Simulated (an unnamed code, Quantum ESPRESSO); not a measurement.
# TlCl: band edges in two programs, part 3 of 4

Aim: do two plane-wave programs agree on the gap, masses and deformation potentials of TlCl?

Quantum ESPRESSO 7.5 and the unnamed code; DFT LDA, scalar-relativistic, plane waves, PseudoDojo norm-conserving pseudopotentials.

So far, electron density-of-states mass at 300 K (m_e): step 5 (transport from the interpolated bands, Quantum ESPRESSO) 0.754.

## 7. Zone-centre phonons and dielectric response, Quantum ESPRESSO

The response to fields and displacements at Γ gives ε∞, the Born charges and the optical modes.

This step: DFT LDA, scalar-relativistic, plane waves, PseudoDojo norm-conserving pseudopotentials (Quantum ESPRESSO 7.5).

Input file ph.in:

```
phonons
 &inputph
    prefix='x',
    outdir='./tmp',
    fildyn='g.dyn',
    tr2_ph=1.0d-16,
    epsil=.true.,
 /
0.000000000 0.000000000 0.000000000
```

Input file scf.in:

```
 &control
    calculation='scf',
    prefix='x',
    outdir='./tmp',
    pseudo_dir='./pseudo',
    tprnfor=.true.,
    tstress=.true.,
 /
 &system
    ibrav=0,
    nat=2,
    ntyp=2,
    ecutwfc=62.0,
    occupations='fixed',
    nbnd=12,
 /
 &electrons
    conv_thr=1.0d-12,
    mixing_beta=0.7,
    electron_maxstep=100,
 /
ATOMIC_SPECIES
 Tl    204.3800  Tl.upf
 Cl     35.4500  Cl.upf
CELL_PARAMETERS angstrom
     0.000000000    3.096905610    3.096905610
     3.096905610    0.000000000    3.096905610
     3.096905610    3.096905610    0.000000000
ATOMIC_POSITIONS crystal
 Tl     0.000000000   0.000000000   0.000000000
 Cl     0.500000000   0.500000000   0.500000000
K_POINTS automatic
 6 6 6 0 0 0
```

The run is started by

```
$ OMP_NUM_THREADS=1 mpirun -n 4 ph.x -nk 4 -in ph.in > ph.out
```

Output:

```text
[banner, memory and clock lines left out]
Program PHONON v.7.5

     ./tmp/x.save/

     IMPORTANT: XC functional enforced from input :
     Exchange-correlation= PW
                           (   1   4   0   0   0   0   0)
     Any further DFT definition will be discarded
     Please, verify this is what you really want

     G-vector sticks info

     Reading collected, re-writing distributed wavefunctions in ./tmp/

     Number and degeneracy of irreps per q-point
       N         xq(1)         xq(2)         xq(3)   N irreps
       1   0.000000000   0.000000000   0.000000000       2
        3   3

     Calculation of q =    0.0000000   0.0000000   0.0000000

     phonons

     bravais-lattice index     =            0
     lattice parameter (alat)  =       8.2764  a.u.
     unit-cell volume          =     400.8764 (a.u.)^3
     number of atoms/cell      =            2
     number of atomic types    =            2
     kinetic-energy cut-off    =      62.0000  Ry
     charge density cut-off    =     248.0000  Ry
     convergence threshold     =      1.0E-16
     beta                      =       0.7000
     number of iterations used =            4
     Exchange-correlation= PW
                           (   1   4   0   0   0   0   0)

     celldm(1)=    8.27641  celldm(2)=    0.00000  celldm(3)=    0.00000
     celldm(4)=    0.00000  celldm(5)=    0.00000  celldm(6)=    0.00000

     crystal axes: (cart. coord. in units of alat)
               a(1) = (  0.0000  0.7071  0.7071 )
               a(2) = (  0.7071  0.0000  0.7071 )
               a(3) = (  0.7071  0.7071  0.0000 )

     reciprocal axes: (cart. coord. in units 2 pi/alat)
               b(1) = ( -0.7071  0.7071  0.7071 )
               b(2) = (  0.7071 -0.7071  0.7071 )
               b(3) = (  0.7071  0.7071 -0.7071 )

     Atoms inside the unit cell:

     Cartesian axes

     site n.  atom      mass           positions (alat units)
        1  Tl    204.3800   tau(    1) = (    0.00000    0.00000    0.00000  )
        2  Cl     35.4500   tau(    2) = (    0.70711    0.70711    0.70711  )

     Computing dynamical matrix for
                    q = (   0.0000000   0.0000000   0.0000000 )

     49 Sym.Ops. (with q -> -q+G )

     G cutoff =  430.3042  (  26469 G-vectors)     FFT grid: ( 45, 45, 45)
     number of k points=    16
                       cart. coord. in units 2pi/alat
        k(    1) = (   0.0000000   0.0000000   0.0000000), wk =   0.0092593
        k(    2) = (   0.1178511   0.1178511  -0.1178511), wk =   0.0740741
        k(    3) = (   0.2357023   0.2357023  -0.2357023), wk =   0.0740741
        k(    4) = (  -0.3535534  -0.3535534   0.3535534), wk =   0.0370370
        k(    5) = (   0.2357023   0.0000000  -0.0000000), wk =   0.0555556
        k(    6) = (   0.3535534   0.1178511  -0.1178511), wk =   0.2222222
        k(    7) = (  -0.2357023  -0.4714045   0.4714045), wk =   0.2222222
        k(    8) = (  -0.1178511  -0.3535534   0.3535534), wk =   0.2222222
        k(    9) = (   0.0000000  -0.2357023   0.2357023), wk =   0.1111111
        k(   10) = (   0.4714045   0.0000000  -0.0000000), wk =   0.0555556
        k(   11) = (  -0.1178511  -0.5892557   0.5892557), wk =   0.2222222
        k(   12) = (  -0.0000000  -0.4714045   0.4714045), wk =   0.1111111
        k(   13) = (  -0.7071068   0.0000000   0.0000000), wk =   0.0277778
        k(   14) = (  -0.2357023  -0.4714045   0.7071068), wk =   0.2222222
        k(   15) = (  -0.1178511  -0.3535534   0.5892557), wk =   0.2222222
        k(   16) = (  -0.7071068   0.2357023   0.0000000), wk =   0.1111111

     PseudoPot. # 1 for Tl read from file:
     ./pseudo/Tl.upf
     Pseudo is Norm-conserving + core correction, Zval = 13.0
     Using radial grid of 1936 points,  6 beta functions with:
                l(1) =   0
                l(2) =   0
                l(3) =   1
                l(4) =   1
                l(5) =   2
                l(6) =   2

     PseudoPot. # 2 for Cl read from file:
     ./pseudo/Cl.upf
     Pseudo is Norm-conserving + core correction, Zval =  7.0
     Using radial grid of 1016 points,  6 beta functions with:
                l(1) =   0
                l(2) =   0
                l(3) =   1
                l(4) =   1
                l(5) =   2
                l(6) =   2

     Mode symmetry, O_h (m-3m)  point group:

     Electric field:
     Dielectric constant
     Born effective charges as d Force / d E

     Atomic displacements:
     There are    2 irreducible representations

     Representation     1      3 modes -  To be done

     Representation     2      3 modes -  To be done

     Alpha used in Ewald sum =   2.4000

     Electric Fields Calculation

      thresh= 1.000E-02 alpha_mix =  0.700 |ddv_scf|^2 =  3.600E-07

      thresh= 6.000E-05 alpha_mix =  0.700 |ddv_scf|^2 =  2.562E-07

      thresh= 5.061E-05 alpha_mix =  0.700 |ddv_scf|^2 =  2.514E-09

      thresh= 5.014E-06 alpha_mix =  0.700 |ddv_scf|^2 =  4.850E-11

      thresh= 6.965E-07 alpha_mix =  0.700 |ddv_scf|^2 =  5.146E-13

      thresh= 7.173E-08 alpha_mix =  0.700 |ddv_scf|^2 =  2.833E-15

      thresh= 5.323E-09 alpha_mix =  0.700 |ddv_scf|^2 =  1.635E-17

     End of electric fields calculation

          Dielectric constant in cartesian axis

          (       5.282857616      -0.000000000      -0.000000000 )
          (      -0.000000000       5.282857616      -0.000000000 )
          (      -0.000000000      -0.000000000       5.282857616 )

          Effective charges (d Force / dE) in cartesian axis without acoustic sum rule applied (asr)

           atom    1  Tl    Mean Z*:        1.89578
      Ex  (        1.89578       -0.00000       -0.00000 )
      Ey  (       -0.00000        1.89578       -0.00000 )
      Ez  (       -0.00000       -0.00000        1.89578 )
           atom    2  Cl    Mean Z*:       -1.90979
      Ex  (       -1.90979       -0.00000        0.00000 )
      Ey  (       -0.00000       -1.90979        0.00000 )
      Ez  (        0.00000        0.00000       -1.90979 )

          Effective charges Sum: Mean:       -0.01400
             -0.01400       -0.00000       -0.00000
             -0.00000       -0.01400       -0.00000
             -0.00000       -0.00000       -0.01400

          Effective charges (d Force / dE) in cartesian axis with asr applied:
           atom    1  Tl    Mean Z*:        1.90279
      E*x (        1.90279       -0.00000       -0.00000 )
      E*y (       -0.00000        1.90279       -0.00000 )
      E*z (       -0.00000       -0.00000        1.90279 )
           atom    2  Cl    Mean Z*:       -1.90279
      E*x (       -1.90279        0.00000        0.00000 )
      E*y (        0.00000       -1.90279        0.00000 )
      E*z (        0.00000        0.00000       -1.90279 )

     Representation #   1 modes #   1   2   3

     Self-consistent Calculation

      thresh= 1.000E-02 alpha_mix =  0.700 |ddv_scf|^2 =  2.537E-07

      thresh= 5.037E-05 alpha_mix =  0.700 |ddv_scf|^2 =  7.711E-08

      thresh= 2.777E-05 alpha_mix =  0.700 |ddv_scf|^2 =  3.429E-09

      thresh= 5.856E-06 alpha_mix =  0.700 |ddv_scf|^2 =  7.539E-11

      thresh= 8.683E-07 alpha_mix =  0.700 |ddv_scf|^2 =  8.116E-13

      thresh= 9.009E-08 alpha_mix =  0.700 |ddv_scf|^2 =  2.357E-15

      thresh= 4.854E-09 alpha_mix =  0.700 |ddv_scf|^2 =  7.138E-17

     End of self-consistent calculation

     Convergence has been achieved

     Representation #   2 modes #   4   5   6

     Self-consistent Calculation

      thresh= 1.000E-02 alpha_mix =  0.700 |ddv_scf|^2 =  1.829E-06

      thresh= 1.352E-04 alpha_mix =  0.700 |ddv_scf|^2 =  1.583E-06

      thresh= 1.258E-04 alpha_mix =  0.700 |ddv_scf|^2 =  8.756E-10

      thresh= 2.959E-06 alpha_mix =  0.700 |ddv_scf|^2 =  5.686E-11

      thresh= 7.541E-07 alpha_mix =  0.700 |ddv_scf|^2 =  1.897E-12

      thresh= 1.377E-07 alpha_mix =  0.700 |ddv_scf|^2 =  9.018E-15

      thresh= 9.496E-09 alpha_mix =  0.700 |ddv_scf|^2 =  1.522E-16

      thresh= 1.234E-09 alpha_mix =  0.700 |ddv_scf|^2 =  6.249E-19

     End of self-consistent calculation

     Convergence has been achieved

     Number of q in the star =    1
     List of q in the star:
          1   0.000000000   0.000000000   0.000000000

          Dielectric constant in cartesian axis

          (       5.282857616      -0.000000000      -0.000000000 )
          (      -0.000000000       5.282857616      -0.000000000 )
          (      -0.000000000      -0.000000000       5.282857616 )

          Effective charges (d Force / dE) in cartesian axis without acoustic sum rule applied (asr)

           atom    1  Tl    Mean Z*:        1.89578
      Ex  (        1.89578       -0.00000       -0.00000 )
      Ey  (       -0.00000        1.89578       -0.00000 )
      Ez  (       -0.00000       -0.00000        1.89578 )
           atom    2  Cl    Mean Z*:       -1.90979
      Ex  (       -1.90979       -0.00000        0.00000 )
      Ey  (       -0.00000       -1.90979        0.00000 )
      Ez  (        0.00000        0.00000       -1.90979 )

          Effective charges Sum: Mean:       -0.01400
             -0.01400       -0.00000       -0.00000
             -0.00000       -0.01400       -0.00000
             -0.00000       -0.00000       -0.01400

          Effective charges (d Force / dE) in cartesian axis with asr applied:
           atom    1  Tl    Mean Z*:        1.90279
      E*x (        1.90279       -0.00000       -0.00000 )
      E*y (       -0.00000        1.90279       -0.00000 )
      E*z (       -0.00000       -0.00000        1.90279 )
           atom    2  Cl    Mean Z*:       -1.90279
      E*x (       -1.90279        0.00000        0.00000 )
      E*y (        0.00000       -1.90279        0.00000 )
      E*z (        0.00000        0.00000       -1.90279 )

     Diagonalizing the dynamical matrix

     q = (    0.000000000   0.000000000   0.000000000 )

 **************************************************************************
     freq (    1) =       0.110389 [THz] =       3.682178 [cm-1]
     freq (    2) =       0.110389 [THz] =       3.682178 [cm-1]
     freq (    3) =       0.110389 [THz] =       3.682178 [cm-1]
     freq (    4) =       2.706661 [THz] =      90.284486 [cm-1]
     freq (    5) =       2.706661 [THz] =      90.284486 [cm-1]
     freq (    6) =       2.706661 [THz] =      90.284486 [cm-1]
 **************************************************************************

     Mode symmetry, O_h (m-3m)  point group:

     freq (   1-   3) =          3.7  [cm-1]   --> T_1u G_15  G_4- I
     freq (   4-   6) =         90.3  [cm-1]   --> T_1u G_15  G_4- I
```

Numbers from this step:

| Property | Result |
| --- | --- |
| Γ frequencies | 3.68, 3.68, 3.68, 90.28, 90.28, 90.28 cm⁻¹ (negative: imaginary), no sum rule, no LO-TO term |
| Γ symmetry | T_1u G_15 G_4- I, T_1u G_15 G_4- I, T_1u G_15 G_4- I, T_1u G_15 G_4- I, T_1u G_15 G_4- I, T_1u G_15 G_4- I |

ε∞:

```
5.28 0.00 0.00
0.00 5.28 0.00
0.00 0.00 5.28
```

Born charge (rows field, columns displacement), before the sum rule (e), principal values of the symmetric part by kind of site:

```csv
atom,atoms with these values,low,middle,high,mean
Tl1,1,1.90,1.90,1.90,1.90
Cl2,1,-1.91,-1.91,-1.91,-1.91
```

In full for Cl2:

```
-1.91  0.00  0.00
 0.00 -1.91  0.00
 0.00  0.00 -1.91
```

Normalised displacements of the dynamical-matrix file; no sum rule. The modes at Γ (shares of kinetic energy by element, %):

```csv
mode,frequency (cm⁻¹),symmetry,Tl %,Cl %
1,3.7,T_1u G_15 G_4- I,85,15
2,3.7,T_1u G_15 G_4- I,85,15
3,3.7,T_1u G_15 G_4- I,85,15
4,90.3,T_1u G_15 G_4- I,15,85
5,90.3,T_1u G_15 G_4- I,15,85
6,90.3,T_1u G_15 G_4- I,15,85
```

Displacements in mode 5 (90.3 cm⁻¹), the largest set to 1:
```
Tl1 -0.16 -0.07 -0.17
Cl2  0.92  0.40  1.00
```

The ε∞ is isotropic, 5.28. Mean Born charge (rows field, columns displacement), before the sum rule: Tl1 1.90, Cl2 -1.91 e.

## 8. Modes, infrared intensities and the static constant, Quantum ESPRESSO

The dynamical matrix is diagonalised with the sum rule, and the modes' dipoles give the ionic part of the static constant.

Input file dynmat.in:

```
 &input
    fildyn='g.dyn',
    asr='simple',
    fileig='dynmat.eig',
    lperm=.true.,
 /
```

The run is started by

```
$ dynmat.x -in dynmat.in > dynmat.out
```

Output:

```text
[banner, memory and clock lines left out]
Program DYNMAT v.7.5

     Reading Dynamical Matrix from file g.dyn
     ...Force constants read
     ...epsilon and Z* read
     A direction for q was not specified:TO-LO splitting will be absent

     Polarizability (A^3 units)
     multiply by 0.411926 for Clausius-Mossotti correction
        20.245927   -0.000000   -0.000000
        -0.000000   20.245927   -0.000000
        -0.000000   -0.000000   20.245927

     IR activities are in (D/A)^2/amu units

# mode   [cm-1]    [THz]      IR
    1     -0.00   -0.0000    0.0000
    2     -0.00   -0.0000    0.0000
    3     -0.00   -0.0000    0.0000
    4     90.06    2.6999    2.7650
    5     90.06    2.6999    2.7650
    6     90.06    2.6999    2.7650

Electronic dielectric permittivity tensor (relative, adimensional)
         5.282858   -0.000000   -0.000000
        -0.000000    5.282858   -0.000000
        -0.000000   -0.000000    5.282858

 ... with zone-center polar mode contributions
        17.522496    0.000000    0.000000
         0.000000   17.522496    0.000000
         0.000000    0.000000   17.522496
```

This step gave:

* frequencies: 0, 0, 0, 90.06, 90.06, 90.06 cm⁻¹

Unit eigenvectors of the mass-weighted matrix after the sum rule; no LO-TO term. Modes at Γ, with each element's share of the kinetic energy:

```csv
mode,frequency (cm⁻¹),symmetry,Tl %,Cl %
1,0.0,T_1u G_15 G_4- I,85,15
2,0.0,T_1u G_15 G_4- I,85,15
3,0.0,T_1u G_15 G_4- I,85,15
4,90.1,T_1u G_15 G_4- I,15,85
5,90.1,T_1u G_15 G_4- I,15,85
6,90.1,T_1u G_15 G_4- I,15,85
```

Each mode apart, no LO-TO term. Infrared lines, with heights relative to the strongest:

```csv
position (cm⁻¹),lines merged,label,"IR intensity, relative"
90,3,T_1u G_15 G_4- I,100
```

ε₀ (ions relaxed, fixed cell):

```
17.52  0.00  0.00
 0.00 17.52  0.00
 0.00  0.00 17.52
```

The highest mode in this list at Γ, 90.1 cm⁻¹, is mostly motion of Cl (85 % of the kinetic energy). The strongest infrared line lies at 90 cm⁻¹ (T_1u G_15 G_4- I).

## 9. Bands over the whole zone, the unnamed code

This step: DFT LDA, scalar-relativistic, plane waves, PseudoDojo norm-conserving pseudopotentials (unnamed code).

Input file input.yaml:

```yaml
crystal:
  lattice:
    - [0.0, 3.09690561, 3.09690561]
    - [3.09690561, 0.0, 3.09690561]
    - [3.09690561, 3.09690561, 0.0]
  atoms:
    - { symbol: Tl, position: [0.0, 0.0, 0.0] }
    - { symbol: Cl, position: [0.5, 0.5, 0.5] }
kpoints:
  mp_grid: { grid: [8, 8, 8] }
  band_path:
    path:
      - [[0.0, 0.0, 0.0], [0.5, 0.0, 0.5], [0.625, 0.25, 0.625]]
      - [[0.375, 0.375, 0.75], [0.0, 0.0, 0.0], [0.5, 0.5, 0.5], [0.5, 0.25, 0.75], [0.5, 0.0, 0.5]]
    npoints: 8
hamiltonian:
  xc: lda
  pseudopotentials: { kind: nc, accuracy: standard }
scf:
  occupations: { method: gaussian, width: 0.01 }
  n_extra_bands: 8
output:
  eigenvalues: true
  boltztrap: { nscf_kmesh: [18, 18, 18] }
basis:
  ecutwfc: 843.55
checkpoint:
  read: start.run
  write: ck
  compress: false
  write_wavefunctions: false
  write_every: 100000
```

The run is started by

```
$ dft run input.yaml --threads 4 --pin off --max-ram 9216MiB --backend cpu --events-out ev --progress --plain --runs-dir out
```

Output:

```text
Warning: basis.ecutwfc = 843.55 eV is below the records' recommended 843.552974 eV, and the density's cutoff is lower with it unless basis.ecutrho_ratio is high enough to keep the records' density cutoff: compare with a run at a higher cutoff
scf.n_extra_bands = 8 over 10 filled bands (N_el = 20.0): the run solves 18 bands
Engine: dft, aarch64-unknown-linux-gnu
Pseudopotentials: kind: nc
[...]
--- Band table (eV; the first three rows and the last of 29) ---
  k-point 0: bands = [... 6 lower, 0.6568, 2.6667, 2.6667, 2.6667, 12.1062, 12.1062, 12.1062, 13.5421, ... 4 higher]
  k-point 1: bands = [... 6 lower, 0.3333, 2.7013, 2.7013, 3.0710, 10.7124, 11.4411, 11.4411, 13.4309, ... 4 higher]
  k-point 2: bands = [... 6 lower, -0.2129, 2.7890, 2.7890, 3.8601, 8.9125, 10.4340, 10.4340, 13.3813, ... 4 higher]
  k-point 28: bands = [... 6 lower, 0.3113, 1.5959, 1.5959, 3.9271, 9.1500, 9.8994, 9.8994, 14.6730, ... 4 higher]
[key lines of the parts left out:]
SCF converged after 2 iterations
Free energy (F): -2099.075057 eV
Fermi energy:    5.986519 eV
```

Wall time 4.4 s (4 threads); peak memory 0.49 GiB; 17 s of CPU time.

Numbers from this step:

* free energy: -2099.0751 eV
* energy per atom: -1049.5375 eV
* direct gap on the ground-state mesh: 1.730 eV

The electronic bands at the labelled points (eV, zero at the Fermi level of the run; v1 is the highest filled band, c1 the lowest empty one):

```csv
point,v4,v3,v2,v1,c1,c2,c3,c4
Γ,-5.33,-3.32,-3.32,-3.32,6.12,6.12,6.12,7.56
halfway,-5.95,-3.59,-3.59,-2.25,2.74,5.22,5.22,5.71
X,-4.87,-4.82,-3.90,-3.90,4.00,4.91,5.38,5.38
halfway,-5.25,-4.80,-3.81,-3.39,3.97,4.20,5.12,5.96
U,-5.81,-4.60,-3.59,-2.60,3.15,3.90,4.53,6.94
jump to K,-5.81,-4.60,-3.59,-2.60,3.15,3.90,4.53,6.94
halfway,-6.25,-3.70,-3.05,-1.73,2.34,4.00,4.30,8.33
Γ,-5.33,-3.32,-3.32,-3.32,6.12,6.12,6.12,7.56
halfway,-6.20,-3.20,-3.20,-2.13,2.93,4.45,4.45,7.39
L,-6.75,-3.06,-3.06,-0.86,0.86,3.46,3.46,8.30
halfway,-6.38,-3.81,-3.45,-1.67,1.93,3.81,3.90,8.67
W,-5.67,-4.39,-4.39,-2.06,3.16,3.91,3.91,8.69
halfway,-5.39,-4.73,-4.04,-2.90,3.94,4.22,4.24,6.70
X,-4.87,-4.82,-3.90,-3.90,4.00,4.91,5.38,5.38
```

The electronic bands as a text plot (rows in eV, shown from -6.8 to 5.3 only):

```
    5.0 |     ++++++++ ++          ++      +                   ++
    4.5 |             +  ++     +++++    ++ +                 ++
    4.0 |  ++      ++++++++++++++          + ++       +++++++++++
    3.5 |         +      +    ++               +++++++      +
    3.0 |    +  ++        +      ++         +            +++
    2.5 |     ++           +    +                      ++
    2.0 |                   ++++             ++       +
    1.5 |                                      +     +
    1.0 |                                       +++++
    0.5 |
    0.0 |
   -0.5 |
   -1.0 |                                       *****
   -1.5 |                   *****            ***     **
   -2.0 |                  *     **         *          *****
   -2.5 |  *******        *        **      *                *
   -3.0 | *             **  **********  *** *********        **
   -3.5 |**********   ** ***    ************        ****       *
   -4.0 |         *******   ****                      ***   *****
   -4.5 |                ***                             *****
   -5.0 |            ****                                     ***
   -5.5 |****     ***  ***           ******               ****
   -6.0 |    *****        **     ****      **          ***
   -6.5 |                   *****            **********
         Γ           X  U|K            Γ         L        W     X
```

On this path the gap is direct, 1.73 eV, with the valence top at L and the conduction bottom at L.

(Part 3 of 4 ends here.)

[Launcher and loader lines and one remark on files are left out of these logs.]

[Logs are printed without paths, hosts, clocks, repeated set-up lines and the standing remarks that a program may print on its own settings, such as how far it seeks lower states.]

[Hosts, paths, dates, database ids (printed as entryN), source tags and the programs' standing remarks are cut or masked in the printed files.]
